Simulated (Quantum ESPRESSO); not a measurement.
**BeSe (F-43m): how dense a q mesh**

Aim: what coarser q meshes make of the phonon bands of BeSe (F-43m).

Method: DFT LDA, scalar-relativistic, plane waves, GBRV ultrasoft pseudopotentials, in Quantum ESPRESSO 7.5.

The database entry behind the starting cell differs from later determinations by our own check (about 1.3 % short), so it need not match the best structure at ambient conditions.

### 1. The structure

Symmetry: F-43m, No. 216, cubic system. The conventional cell has a = 5.070 Å, b = 5.070 Å, c = 5.070 Å, α = 90.00°, β = 90.00°, γ = 90.00°. Nearest to Be lie 4 Se at 2.20 Å. Nearest to Se lie 4 Be at 2.20 Å. Farther neighbours and most contacts between anions are not listed.

### 2. A first look

Before anything dear is run, a loose run with smearing shows whether this is a metal and how far the cell is from rest.

Input file probe.in:

```
&CONTROL
  calculation = 'scf'
  prefix      = 'x'
  outdir      = './tmp'
  pseudo_dir  = './pseudo'
  tprnfor     = .true.
  tstress     = .true.
  verbosity   = 'high'
/
&SYSTEM
  ibrav       = 2
  celldm(1)   = 9.58091145
  nat         = 2
  ntyp        = 2
  ecutwfc     = 45.0
  ecutrho     = 270.0
  occupations = 'smearing'
  smearing    = 'gaussian'
  degauss     = 0.01
/
&ELECTRONS
  conv_thr         = 1.0d-07
  mixing_beta      = 0.7
  electron_maxstep = 100
/
ATOMIC_SPECIES
 Be      9.0122  Be.upf
 Se     78.9710  Se.upf
ATOMIC_POSITIONS crystal
 Be     0.000000000   0.000000000   0.000000000
 Se     0.250000000   0.250000000   0.250000000
K_POINTS automatic
 6 6 6 0 0 0
```

Command:

```
> OMP_NUM_THREADS=1 mpirun -n 4 pw.x -nk 4 -in probe.in > probe.out
```

The program printed:

```text
[banners, grids, parts of the stress and lines that vanish by symmetry left out]
Program PWSCF v.7.5
     bravais-lattice index     =            2
     lattice parameter (alat)  =       9.5809  a.u.
[...]
kinetic-energy cutoff     =      45.0000  Ry
     charge density cutoff     =     270.0000  Ry
     scf convergence threshold =      1.0E-07
[...]
Exchange-correlation= SLA  PZ   NOGX NOGC
                           (   1   1   0   0   0   0   0)
[...]
24 Sym. Ops. (no inversion) found
[...]
(     0          1          0      )
                  (     0          0          1      )
[...]
(  0.0000000  1.0000000  0.0000000 )
                  (  0.0000000  0.0000000  1.0000000 )
[...]
(     1          0         -1      )
                  (     0          0         -1      )
[...]
(  0.0000000  1.0000000  0.0000000 )
[...]
(    -1          0          1      )
                  (    -1          0          0      )
[...]
(  0.0000000  0.0000000  1.0000000 )
                  (  0.0000000 -1.0000000  0.0000000 )
[...]
number of k points=    16  Gaussian smearing, width (Ry)=  0.0100
[...]
End of self-consistent calculation
[...]
the Fermi energy is     6.6894 ev
!    total energy              =     -71.30240571 Ry
[...]
convergence has been achieved in   5 iterations
[...]
atom    1 type  1   force =     0.00000000    0.00000000    0.00000000
     atom    2 type  2   force =     0.00000000    0.00000000    0.00000000
[...]
Total force =     0.000000     Total SCF correction =     0.000000
[...]
total   stress  (Ry/bohr**3)                   (kbar)     P=        8.13
[...]
XML data file, charge density, pseudopotentials, collected wavefunctions

   JOB DONE.
```

Run time: 1.7 s. Hardware: 4 MPI ranks of Arm Neoverse V2, shared host; 6.5 s of CPU time.

Read from the output:

```
volume per atom   : 16.29 Å³
pressure          : 0.8130 GPa
gap on the k-mesh : 2.371 eV
```

A gap of 2.4 eV opens on this mesh, so the crystal is taken as an insulator; the start stands at 0.81 GPa.

### 3. Relaxing the cell and atoms

Frequencies change by per cents with a per cent of volume, so the structure is first brought to rest at this level of theory.

Input file relax.in:

```
&CONTROL
  calculation   = 'vc-relax'
  prefix        = 'x'
  outdir        = './tmp'
  pseudo_dir    = './pseudo'
  tprnfor       = .true.
  tstress       = .true.
  forc_conv_thr = 2.0d-05
  etot_conv_thr = 1.0d-07
  nstep         = 40
/
&SYSTEM
  ibrav       = 2
  celldm(1)   = 9.58091145
  nat         = 2
  ntyp        = 2
  ecutwfc     = 45.0
  ecutrho     = 270.0
  occupations = 'fixed'
  nbnd        = 7
/
&ELECTRONS
  conv_thr         = 1.0d-11
  mixing_beta      = 0.7
  electron_maxstep = 100
/
&IONS
/
&CELL
  press_conv_thr = 0.1
/
ATOMIC_SPECIES
 Be      9.0122  Be.upf
 Se     78.9710  Se.upf
ATOMIC_POSITIONS crystal
 Be     0.000000000   0.000000000   0.000000000
 Se     0.250000000   0.250000000   0.250000000
K_POINTS automatic
 8 8 8 0 0 0
```

Command:

```
> OMP_NUM_THREADS=1 mpirun -n 4 pw.x -nk 4 -in relax.in > relax.out
```

The program printed:

```text
[banners, grids, parts of the stress and lines that vanish by symmetry left out]
[banner, memory and clock lines left out]
Program PWSCF v.7.5

[...]
kinetic-energy cutoff     =      45.0000  Ry
     charge density cutoff     =     270.0000  Ry
     scf convergence threshold =      1.0E-11
[...]
energy convergence thresh.=      1.0E-07
     force convergence thresh. =      2.0E-05
     press convergence thresh. =      1.0E-01
     Exchange-correlation= SLA  PZ   NOGX NOGC
                           (   1   1   0   0   0   0   0)
[...]
24 Sym. Ops. (no inversion) found
[...]
number of k points=    29
[...]
End of self-consistent calculation
[...]
highest occupied, lowest unoccupied level (ev):     5.6995    8.0719
!    total energy              =     -71.30274204 Ry
[...]
convergence has been achieved in   8 iterations
[...]
atom    1 type  1   force =     0.00000000    0.00000000    0.00000000
     atom    2 type  2   force =    -0.00000000    0.00000000    0.00000000
     Total force =     0.000000     Total SCF correction =     0.000000
[...]
total   stress  (Ry/bohr**3)                   (kbar)     P=        7.40
[...]
number of bfgs steps    =   0
[...]
CELL_PARAMETERS (alat=  9.58091145)
[...]
ATOMIC_POSITIONS (crystal)
Be              -0.0000000000        0.0000000000       -0.0000000000
Se               0.2500000000        0.2500000000        0.2500000000
[...]
New effective cutoffs (rho, wfc):  268.98   44.88
[...]
End of self-consistent calculation
[...]
highest occupied, lowest unoccupied level (ev):     5.6543    8.0351
!    total energy              =     -71.30277459 Ry
[...]
convergence has been achieved in   5 iterations
[...]
atom    1 type  1   force =    -0.00000000   -0.00000000   -0.00000000
     atom    2 type  2   force =     0.00000000    0.00000000   -0.00000000
     Total force =     0.000000     Total SCF correction =     0.000000
[...]
total   stress  (Ry/bohr**3)                   (kbar)     P=        4.13
[...]
number of bfgs steps    =   1
[...]
CELL_PARAMETERS (alat=  9.58091145)
[...]
ATOMIC_POSITIONS (crystal)
Be               0.0000000000       -0.0000000000       -0.0000000000
Se               0.2500000000        0.2500000000        0.2500000000
[...]
New effective cutoffs (rho, wfc):  268.24   44.76
[...]
End of self-consistent calculation
[...]
highest occupied, lowest unoccupied level (ev):     5.6047    7.9949
!    total energy              =     -71.30278928 Ry
[...]
convergence has been achieved in   7 iterations
[...]
atom    1 type  1   force =    -0.00000000    0.00000000    0.00000000
     atom    2 type  2   force =     0.00000000    0.00000000    0.00000000
     Total force =     0.000000     Total SCF correction =     0.000000
[...]
total   stress  (Ry/bohr**3)                   (kbar)     P=        0.59
[...]
number of bfgs steps    =   2
[...]
CELL_PARAMETERS (alat=  9.58091145)
[...]
ATOMIC_POSITIONS (crystal)
[...]
New effective cutoffs (rho, wfc):  268.11   44.74
[...]
End of self-consistent calculation
[...]
highest occupied, lowest unoccupied level (ev):     5.5964    7.9881
!    total energy              =     -71.30279134 Ry
[...]
convergence has been achieved in   6 iterations
[...]
atom    1 type  1   force =     0.00000000   -0.00000000    0.00000000
     atom    2 type  2   force =     0.00000000    0.00000000    0.00000000
     Total force =     0.000000     Total SCF correction =     0.000000
[...]
total   stress  (Ry/bohr**3)                   (kbar)     P=        0.00
[...]
number of bfgs steps    =   3
[...]
small trust_radius: resetting bfgs history
[...]
CELL_PARAMETERS (alat=  9.58091145)
[...]
ATOMIC_POSITIONS (crystal)
[...]
New effective cutoffs (rho, wfc):  268.11   44.74
[...]
End of self-consistent calculation
[...]
highest occupied, lowest unoccupied level (ev):     5.5964    7.9881
!    total energy              =     -71.30279134 Ry
[...]
convergence has been achieved in   2 iterations
[...]
atom    1 type  1   force =     0.00000000   -0.00000000    0.00000000
     atom    2 type  2   force =    -0.00000000    0.00000000   -0.00000000
     Total force =     0.000000     Total SCF correction =     0.000000
[...]
total   stress  (Ry/bohr**3)                   (kbar)     P=        0.00
[...]
bfgs converged in   5 scf cycles and   4 bfgs steps
[...]
End of BFGS Geometry Optimization
     Final enthalpy           =     -71.3027913384 Ry
     File ./tmp/x.bfgs deleted, as requested
[...]
CELL_PARAMETERS (alat=  9.58091145)
[...]
ATOMIC_POSITIONS (crystal)
Be               0.0000000000       -0.0000000000        0.0000000000
Se               0.2500000000        0.2500000000        0.2500000000
[...]
Final scf calculation at the relaxed structure.
[...]
kinetic-energy cutoff     =      45.0000  Ry
     charge density cutoff     =     270.0000  Ry
     scf convergence threshold =      1.0E-13
[...]
press convergence thresh. =      1.0E-01
     Exchange-correlation= SLA  PZ   NOGX NOGC
                           (   1   1   0   0   0   0   0)
[...]
24 Sym. Ops. (no inversion) found
[...]
number of k points=    29
[...]
End of self-consistent calculation
[...]
highest occupied, lowest unoccupied level (ev):     5.5964    7.9881
!    total energy              =     -71.30279524 Ry
[...]
convergence has been achieved in  11 iterations
[...]
atom    1 type  1   force =     0.00000000    0.00000000    0.00000000
     atom    2 type  2   force =     0.00000000    0.00000000    0.00000000
     Total force =     0.000000     Total SCF correction =     0.000000
[...]
total   stress  (Ry/bohr**3)                   (kbar)     P=        0.04
[...]
XML data file, charge density, pseudopotentials, collected wavefunctions
```

Wall time 9.1 s (4 MPI ranks); 36 s of CPU time.

Step by step:

```
step  energy less that of the first step (eV)  largest force (eV/Å)  pressure (GPa)  volume (Å³)
   1                                   0.0000                0.0000            0.74        32.58
   2                                  -0.0004                0.0000            0.41        32.70
   3                                  -0.0006                0.0000            0.06        32.84
   4                                  -0.0007                0.0000            0.00        32.86
   5                                  -0.0007                0.0000            0.00        32.86
   6                                  -0.0007                0.0000            0.00        32.86
```

| conventional cell, symmetrised | before | after | change |
| --- | --- | --- | --- |
| a (Å) | 5.070 | 5.085 | +0.3 % |
| b (Å) | 5.070 | 5.085 | +0.3 % |
| c (Å) | 5.070 | 5.085 | +0.3 % |
| volume (Å³/atom) | 16.29 | 16.43 | +0.9 % |

Final coordinates:

```
CELL_PARAMETERS angstrom
-2.54229 0.00000 2.54229
0.00000 2.54229 2.54229
-2.54229 2.54229 0.00000
ATOMIC_POSITIONS crystal
Be 0.00000 0.00000 0.00000
Se 0.25000 0.25000 0.25000
```

The last row of the table of steps is pw.x's closing run on a basis chosen anew for the final cell, so its energy can jump.

Read from the output:

```yaml
volume_per_atom: 16.43 Å³
pressure: 0.004 GPa
gap_on_the_k_mesh: 2.392 eV
```

The volume changes by +0.9 % from the cell with which this run began.

### 4. Ground state

The response is built on this ground state, so it is converged far tighter than an energy would need. With a gap, occupations are fixed, which also allows the response to an electric field.

Input file scf.in:

```
&CONTROL
  calculation = 'scf'
  prefix      = 'x'
  outdir      = './tmp'
  pseudo_dir  = './pseudo'
  tprnfor     = .true.
  tstress     = .true.
/
&SYSTEM
  ibrav       = 2
  celldm(1)   = 9.60846481
  nat         = 2
  ntyp        = 2
  ecutwfc     = 45.0
  ecutrho     = 270.0
  occupations = 'fixed'
  nbnd        = 7
/
&ELECTRONS
  conv_thr         = 1.0d-12
  mixing_beta      = 0.7
  electron_maxstep = 100
/
ATOMIC_SPECIES
 Be      9.0122  Be.upf
 Se     78.9710  Se.upf
ATOMIC_POSITIONS crystal
 Be     0.000000000   0.000000000   0.000000000
 Se     0.250000000   0.250000000   0.250000000
K_POINTS automatic
 8 8 8 0 0 0
```

Command:

```
> OMP_NUM_THREADS=1 mpirun -n 4 pw.x -nk 4 -in scf.in > scf.out
```

The program printed:

```text
[banners, grids, parts of the stress and lines that vanish by symmetry left out]
[banner, memory and clock lines left out]
Program PWSCF v.7.5

[...]
kinetic-energy cutoff     =      45.0000  Ry
     charge density cutoff     =     270.0000  Ry
     scf convergence threshold =      1.0E-12
[...]
Exchange-correlation= SLA  PZ   NOGX NOGC
                           (   1   1   0   0   0   0   0)
[...]
24 Sym. Ops. (no inversion) found
[...]
number of k points=    29
[...]
End of self-consistent calculation
[...]
highest occupied, lowest unoccupied level (ev):     5.5964    7.9881
!    total energy              =     -71.30279524 Ry
[...]
convergence has been achieved in   9 iterations
[...]
atom    1 type  1   force =     0.00000000    0.00000000    0.00000000
     atom    2 type  2   force =     0.00000000    0.00000000   -0.00000000
     Total force =     0.000000     Total SCF correction =     0.000000
[...]
total   stress  (Ry/bohr**3)                   (kbar)     P=        0.04
[...]
XML data file, charge density, pseudopotentials, collected wavefunctions
```

Elapsed: 3 s, on 4 MPI ranks.

The cell stands at 0.004 GPa, close enough for phonons.

[end of part 1 of 4]

[Host names and launcher messages were left out of these logs when they were recorded.]

[Logs are printed without paths, hosts, clocks, repeated set-up lines and the standing remarks that a program may print on its own settings, such as how far it seeks lower states.]

[Hosts, paths, dates, database ids (printed as entryN), source tags and the programs' standing remarks are cut or masked in the printed files.]
